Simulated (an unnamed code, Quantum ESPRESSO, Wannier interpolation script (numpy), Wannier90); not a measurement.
# GaFe3: anomalous Hall and Nernst conductivities from Wannier functions, part 2 of 4

How large a transverse current does the Berry curvature of GaFe3 drive, and how does it follow the filling?

Quantum ESPRESSO and Wannier90; PBE, plane waves, spinors with spin–orbit coupling; Wannier interpolation.

So far. Step 2 (The state with spin–orbit coupling): The run ends ferromagnetic, in the typed pattern.

## Step 7: Check of the interpolation

Level of this step: PBE plane-wave DFT on spinors with spin-orbit coupling, PseudoDojo norm-conserving fully relativistic potentials; Wannier interpolation (Wannier90).

Before any sum the model is held against the path.

w.win

```
(the same file with)
geninterp = true
```

The run is started by

```
$ OMP_NUM_THREADS=1 postw90.x w > geninterp.out
```

Log:

```text
[excerpt: banners, tables of k-points and intermediate centres left out]
                                    SYSTEM
                                    ------
                              Lattice Vectors (Ang)
                    a_1     0.000000   2.891594   2.891594
                    a_2     2.891594   0.000000   2.891594
                    a_3     2.891594   2.891594   0.000000
                   Unit Cell Volume:      48.35506  (Ang^3)
                        Reciprocal-Space Vectors (Ang^-1)
                    b_1    -1.086457   1.086457   1.086457
                    b_2     1.086457  -1.086457   1.086457
                    b_3     1.086457   1.086457  -1.086457
 *----------------------------------------------------------------------------*
 |   Site       Fractional Coordinate          Cartesian Coordinate (Ang)     |
 +----------------------------------------------------------------------------+
 | ga   1   0.00000   0.00000   0.00000   |    0.00000   0.00000   0.00000    |
 | fe   1   0.50000   0.50000   0.50000   |    2.89159   2.89159   2.89159    |
 | fe   2   0.75000   0.75000   0.75000   |    4.33739   4.33739   4.33739    |
 | fe   3   0.25000   0.25000   0.25000   |    1.44580   1.44580   1.44580    |
 *----------------------------------------------------------------------------*
 *-------------------------------- POSTW90 -----------------------------------*
 |  Number of Wannier Functions               :                62             |
 |  Number of electrons per state             :                 1             |
 |  Scissor shift applied to conduction bands :             0.000             |
 |  Number of valence bands                   :       not defined             |
 |  Fermi energy (eV)                         :             0.000             |
[... cut ...]
 |  Global interpolation k-points defined     :                 F             |
 *----------------------------------------------------------------------------*
 *----------------------------------------------------------------------------*
 *------------------------Generic Band Interpolation--------------------------*
 |  Compute Properties at given k-points      :                 T             |
 |  Calculate band gradients                  :                 F             |
 |  Write data into a single file             :                 T             |
 *----------------------------------------------------------------------------*
 *---------------------------------- K-MESH ----------------------------------*
 +----------------------------------------------------------------------------+
 |                    Distance to Nearest-Neighbour Shells                    |
 |                    ------------------------------------                    |
 |          Shell             Distance (Ang^-1)          Multiplicity         |
 |          -----             -----------------          ------------         |
 +----------------------------------------------------------------------------+
 | The b-vectors are chosen automatically                                     |
 | The following shells are used:                       1                     |
 +----------------------------------------------------------------------------+
 |                        Shell   # Nearest-Neighbours                        |
 |                        -----   --------------------                        |
 |                          1               8                                 |
 +----------------------------------------------------------------------------+
 | Completeness relation is fully satisfied [Eq. (B1), PRB 56, 12847 (1997)]  |
 +----------------------------------------------------------------------------+
 |                  b_k Vectors (Ang^-1) and Weights (Ang^2)                  |
 |                  ----------------------------------------                  |
 |            No.         b_k(x)      b_k(y)      b_k(z)        w_b           |
 |            ---        --------------------------------     --------        |
 +----------------------------------------------------------------------------+
 |                           b_k Directions (Ang^-1)                          |
 |                           -----------------------                          |
 |            No.           x           y           z                         |
 |            ---        --------------------------------                     |
 +----------------------------------------------------------------------------+
 Reading restart information from file w.chk :
 written on   at 20:06:29 ... done
 *---------------------------------------------------------------------------*
 |                      Generic Band Interpolation routines                  |
 *---------------------------------------------------------------------------*
 |                                All done.                                  |
 *---------------------------------------------------------------------------*
 *===========================================================================*
 *===========================================================================*
 All done: postw90 exiting
```

Wannier model against the run's bands. The electronic bands at the labelled points (eV, zero at the Fermi level; # counts the bands kept):

```
  point    #22    #23    #24    #25    #26    #27    #28   #29
      Γ  -0.99  -0.99   1.08   1.11   1.14   1.62   1.62  1.76
halfway  -1.01  -0.94   0.27   0.31   0.70   1.30   1.54  1.59
      X  -1.03  -1.00  -0.71  -0.70  -0.37  -0.07  -0.04  0.58
halfway  -0.81  -0.71  -0.70  -0.46  -0.36  -0.18  -0.10  0.74
      U  -0.74  -0.71  -0.52  -0.43  -0.23  -0.12   0.40  0.46
halfway  -0.92  -0.61  -0.36  -0.31  -0.26   0.07   0.15  0.42
      K  -0.74  -0.71  -0.53  -0.42  -0.24  -0.11   0.41  0.45
halfway  -0.95  -0.75   0.07   0.41   0.50   1.40   1.50  1.52
      Γ  -0.99  -0.99   1.08   1.11   1.14   1.62   1.62  1.76
halfway  -0.92  -0.91   0.33   0.59   0.60   1.37   1.55  1.57
      L  -0.96  -0.93  -0.59  -0.09   0.05   0.08   1.32  1.33
```

The same for DFT:

```
point    #22    #23    #24    #25    #26    #27    #28   #29
    Γ  -0.99  -0.99   1.08   1.11   1.14   1.62   1.62  1.76
    X  -1.03  -1.00  -0.71  -0.70  -0.37  -0.07  -0.04  0.58
    U  -0.74  -0.70  -0.52  -0.42  -0.22  -0.12   0.45  0.49
    K  -0.74  -0.70  -0.52  -0.41  -0.23  -0.11   0.46  0.48
    Γ  -0.99  -0.99   1.08   1.11   1.14   1.62   1.62  1.76
    L  -0.96  -0.93  -0.59  -0.09   0.05   0.08   1.32  1.33
```

This step gave:

| Item | Value |
| --- | --- |
| miss along the path near the Fermi energy, r.m.s. | 0.0085 eV |
| miss along the path near the Fermi energy, largest | 0.1062 eV |

## Step 8: Hall conductivity by postw90

postw90 sums the same curvature point by point at zero temperature, here on a coarse mesh as a check of size and sign.

w.win

```
(the same file with)
berry = true
berry_task = ahc
berry_kmesh = 20 20 20
berry_curv_adpt_kmesh = 5
berry_curv_adpt_kmesh_thresh = 50
fermi_energy_min = 16.6816
fermi_energy_max = 18.6816
fermi_energy_step = 0.1
```

The run is started by

```
$ OMP_NUM_THREADS=1 mpirun -n 8 postw90.x w > ahc.out
```

Log:

```text
[excerpt: banners, tables of k-points and intermediate centres left out]
                                    SYSTEM
                                    ------
                              Lattice Vectors (Ang)
                    a_1     0.000000   2.891594   2.891594
                    a_2     2.891594   0.000000   2.891594
                    a_3     2.891594   2.891594   0.000000
                   Unit Cell Volume:      48.35506  (Ang^3)
                        Reciprocal-Space Vectors (Ang^-1)
                    b_1    -1.086457   1.086457   1.086457
                    b_2     1.086457  -1.086457   1.086457
                    b_3     1.086457   1.086457  -1.086457
 *----------------------------------------------------------------------------*
 |   Site       Fractional Coordinate          Cartesian Coordinate (Ang)     |
 +----------------------------------------------------------------------------+
 | ga   1   0.00000   0.00000   0.00000   |    0.00000   0.00000   0.00000    |
 | fe   1   0.50000   0.50000   0.50000   |    2.89159   2.89159   2.89159    |
 | fe   2   0.75000   0.75000   0.75000   |    4.33739   4.33739   4.33739    |
 | fe   3   0.25000   0.25000   0.25000   |    1.44580   1.44580   1.44580    |
 *----------------------------------------------------------------------------*
 *-------------------------------- POSTW90 -----------------------------------*
 |  Number of Wannier Functions               :                62             |
 |  Number of electrons per state             :                 1             |
 |  Scissor shift applied to conduction bands :             0.000             |
 |  Number of valence bands                   :       not defined             |
 |  Fermi energy     :      21 steps from   16.682 to   18.682 eV             |
[... cut ...]
 ==========  -562.0467  -548.2526   -25.3653
 Fermi energy (ev):   17.6816
  Points triggering refinement:  108( 1.35%)
 AHC (S/cm)       x          y          z
 ==========  -630.6137  -646.2104    22.5178
 Fermi energy (ev):   17.7816
  Points triggering refinement:   49( 0.61%)
 AHC (S/cm)       x          y          z
 ==========  -352.0917  -352.5739    -5.3302
 Fermi energy (ev):   17.8816
  Points triggering refinement:   24( 0.30%)
 AHC (S/cm)       x          y          z
 ==========  -182.6177  -184.0890     0.4098
 Fermi energy (ev):   17.9816
  Points triggering refinement:   35( 0.44%)
 AHC (S/cm)       x          y          z
 ==========  -162.1037  -176.3278    -2.3439
 Fermi energy (ev):   18.0816
  Points triggering refinement:  162( 2.02%)
 AHC (S/cm)       x          y          z
 ==========   -89.1906   -92.6584   -10.2406
 Fermi energy (ev):   18.1816
  Points triggering refinement:    2( 0.03%)
 AHC (S/cm)       x          y          z
 ==========   -62.6830   -63.2820    -2.4464
 Fermi energy (ev):   18.2816
  Points triggering refinement:   12( 0.15%)
 AHC (S/cm)       x          y          z
 ==========   -22.1350   -20.4232     4.4391
 Fermi energy (ev):   18.3816
  Points triggering refinement:    8( 0.10%)
 AHC (S/cm)       x          y          z
 ==========    -6.1979    -7.0757    -0.3586
 Fermi energy (ev):   18.4816
  Points triggering refinement:    0( 0.00%)
 AHC (S/cm)       x          y          z
 ==========   -32.6653   -40.5487    -0.3444
 Fermi energy (ev):   18.5816
  Points triggering refinement:    8( 0.10%)
 AHC (S/cm)       x          y          z
 ==========   -27.6154   -27.4356    -1.5464
 Fermi energy (ev):   18.6816
  Points triggering refinement:   22( 0.28%)
 AHC (S/cm)       x          y          z
 ==========   -37.8558   -37.8802    -1.4125
 *===========================================================================*
 *===========================================================================*
 All done: postw90 exiting
```

T = 0 K, mesh [20, 20, 20]. Table of anomalous Hall conductivity by shift of the Fermi energy, zero at the Fermi energy typed for the model:

```
shift of the Fermi energy (eV)  yz (S/cm)  zx (S/cm)  xy (S/cm)
                        -1.000       -336       -291       13.5
                        -0.900       -113       -108          3
                        -0.800       -682       -678        -17
                        -0.700       -882       -893       13.9
                        -0.600       -360       -359       -8.6
                        -0.500       -334       -332       -0.6
                        -0.400       -494       -498      -12.7
                        -0.300       -288       -288       14.8
                        -0.200      -58.9      -62.7      -17.9
                        -0.100       -562       -548      -25.4
                         0.000       -631       -646       22.5
                         0.100       -352       -353       -5.3
                         0.200       -183       -184        0.4
                         0.300       -162       -176       -2.3
                         0.400      -89.2      -92.7      -10.2
                         0.500      -62.7      -63.3       -2.4
                         0.600      -22.1      -20.4        4.4
                         0.700       -6.2       -7.1       -0.4
                         0.800      -32.7      -40.5       -0.3
                         0.900      -27.6      -27.4       -1.5
                         1.000      -37.9      -37.9       -1.4
```

The scan is centred on the Fermi energy typed for the model. At zero temperature and on this coarse mesh it is a rough check: at zero shift it gives (-631, -646, 22) S/cm, and the dense sum at 300 K, made further on, gives (-691, -691, 0) at a Fermi energy moved by -33 meV.

(Continued in part 3 of 4.)

[Logs and program files are shortened in this print: banners, set-up blocks, solver, clock and traceback lines can be left out without a mark of their own.]

[Logs are printed without paths, hosts, clocks, repeated set-up lines and the standing remarks that a program may print on its own settings, such as how far it seeks lower states.]

[Hosts, paths, dates, database ids (printed as entryN), source tags and the programs' standing remarks are cut or masked in the printed files.]

[Where a cell is said to come from a database of computed structures, the database is the Materials Project.]

[Lattice constants of own cells that a recipe calls measured were typed without a cited source.]

[This study's Quantum ESPRESSO runs used version 7.5.]
